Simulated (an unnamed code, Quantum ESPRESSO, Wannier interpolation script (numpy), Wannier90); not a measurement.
# Spin Hall response of TlPb

How well does TlPb turn a charge current into a spin current?

Calculated with the unnamed code; PBE, plane waves, spinors with spin–orbit coupling; Wannier interpolation.

This is a report of a sequence of runs, with most program output left out.

### 1. Set-up

The structure is trigonal, space group R-3m (No. 166). Conventional cell: a = 3.486 Å, b = 3.486 Å, c = 17.440 Å, α = 90.00°, β = 90.00°, γ = 120.00°. Tl has 6 Tl at 3.49 Å and 6 Pb at 3.54 Å nearest. Nearest to Pb lie 6 Pb at 3.49 Å and 6 Tl at 3.54 Å. Farther neighbours are not listed.

The cell is taken from the Materials Project. The cell comes from a database of computed structures and need not be a phase that has been made.

### 2. Self-consistent run

Without spin–orbit coupling the spin Hall conductivity of a non-magnetic crystal vanishes, so the run uses two-component states. It also sets the energy scale for the windows of the Wannier step. A path through the zone is solved too, as a test for the model.

File input.yaml:

```yaml
crystal:
  lattice:
    - [1.7431759004, 1.0064230754, 5.8132186516]
    - [-1.7431759004, 1.0064230754, 5.8132186516]
    - [0.0, -2.0128461507, 5.8132186516]
  atoms:
    - { symbol: Tl, position: [0.5, 0.5, 0.5] }
    - { symbol: Pb, position: [0.0, 0.0, 0.0] }
kpoints:
  mp_grid: { grid: [7, 7, 7] }
  band_path:
    path:
      - [0.0, 0.0, 0.0]
      - [0.5, 0.5, 0.5]
      - [0.8133514419, 0.1866485581, 0.5]
      - [0.5, -0.1866485581, 0.1866485581]
      - [0.5, 0.0, 0.0]
      - [0.0, 0.0, 0.0]
    npoints: 15
scf:
  occupations: { method: fermi_dirac, width: 0.05 }
  n_extra_bands: 11
  max_iter: 120
  lower_state_search: "off"
hamiltonian:
  xc: pbe
  pseudopotentials: { kind: nc_fr }
magnetization:
  noncollinear: true
  spin_orbit: true
basis:
  ecutwfc: 670.0
output:
  write_bands: true
  eigenvalues: true
checkpoint:
  write: ck
```

Started as:

```sh
$ dft run input.yaml --threads 4 --pin off --max-ram 9216MiB --backend cpu --events-out ev --progress --plain --runs-dir out
```

The job ended after 16 s (4 threads of Arm Neoverse V1, shared host; peak memory 0.65 GiB; 59 s of CPU time).

Read from the output:

```
Fermi energy : 10.46 eV
```

The run, held to time reversal, converged; its Fermi energy lies at 10.46 eV on this program's zero.

The cutoff lies under the one recommended for these potentials, to save time; total energies need not be converged at it.

### 3. Wannier functions

Hall sums need up to millions of k-points, far too many to solve directly. Wannier functions carry the Hamiltonian from a coarse mesh to any point. States in the frozen window are kept exactly on the mesh, and the wide outer window gives the s and p orbitals states to project on.

Trial orbitals: Tl 6s, Tl 6p, Tl 5d, Pb 6s, Pb 6p and Pb 5d (36 spinor functions). The windows are counted from the Fermi energy of the run before: outer to 15.1 eV above it, frozen to 3.0 eV.

input.yaml, the sections that differ from step 2:

```yaml
kpoints:
  mp_grid: { grid: [7, 7, 7] }
checkpoint:
  read: ck
  post_process_only: true
output:
  wannier:
    kmesh: [5, 5, 5]
    projections:
      - { species: Tl, l: s, shell: 6 }
      - { species: Tl, l: p, shell: 6 }
      - { species: Tl, l: d, shell: 5 }
      - { species: Pb, l: s, shell: 6 }
      - { species: Pb, l: p, shell: 6 }
      - { species: Pb, l: d, shell: 5 }
    seedname: w
    disentanglement: { window: [-8.86, 25.52], frozen_window: [-8.86, 13.46] }
# crystal, scf, hamiltonian, magnetization, basis: as in step 2
```

Run time: 32 s. Hardware: 4 threads; peak memory 1 GiB.

The run warns that some states missed the solver's threshold; the test on the path below shows whether that reached the model.

The run wrote the overlaps, projections and energies for the next step.

### 4. Berry-phase sums

The spin Berry curvature peaks sharply where spin–orbit coupling splits states near the Fermi energy, so the sum is repeated on finer meshes, and a temperature smooths the occupation step.

A script picks the subspace from the projections, lowers the spread by a short descent, and takes spin and orbital operators from the orthonormalised projections. Pairs of states closer than 0.02 eV are damped in the spin and orbital sums (the key broadening serves the optics alone). Meshes are rounded to multiples of the Wannier mesh, and the results are averaged over the point group, which imposes its zeros and equalities. The tops of the windows are set anew from the energies on the Wannier mesh. 

File berry.in:

```
seed = w
model = projections
fermi_energy = 10.45592
temperature = 100
threads = 4
electrons = 27
meshes = 20 20 20  45 45 45  70 70 70
reduce_mesh = true
outer_window = -8.86 24.49
frozen_window = -8.86 13.46
subspace_iterations = 15
spread_steps = 150
start = atomic
broadening = 0.1
bands_file = bands.tsv
path = 0 0 0  0.5 0.5 0.5  0.81335144 0.18664856 0.5  0.5 -0.18664856 0.18664856  0.5 0 0  0 0 0
check_window = 1.5
```

Started as:

```sh
$ python berry.py berry.in
```

The job ended after 60 s (4 threads; peak memory 0.52 GiB).

The model misses the run's bands near the Fermi energy by more than 50 meV r.m.s. or 400 meV, so its sums are not taken as properties.

Numbers from this step:

| Item | Value |
| --- | --- |
| least singular value of the projections | 0.3690 |
| miss along the path near the Fermi energy, r.m.s. | 0.1629 eV |
| miss along the path near the Fermi energy, largest | 0.2593 eV |

### 5. Summary of results

```json
{
 "Hall conductivities": "none obtained"
}
```

What this shows: No Hall value is taken from this chain: the model missed its limits, as told above.

[Logs and program files are shortened in this print: banners, set-up blocks, solver, clock and traceback lines can be left out without a mark of their own.]

[Logs are printed without paths, hosts, clocks, repeated set-up lines and the standing remarks that a program may print on its own settings, such as how far it seeks lower states.]

[Hosts, paths, dates, database ids (printed as entryN), source tags and the programs' standing remarks are cut or masked in the printed files.]

[Where a cell is said to come from a database of computed structures, the database is the Materials Project.]

[Lattice constants of own cells that a recipe calls measured were typed without a cited source.]

[This study's Quantum ESPRESSO runs used version 7.5.]
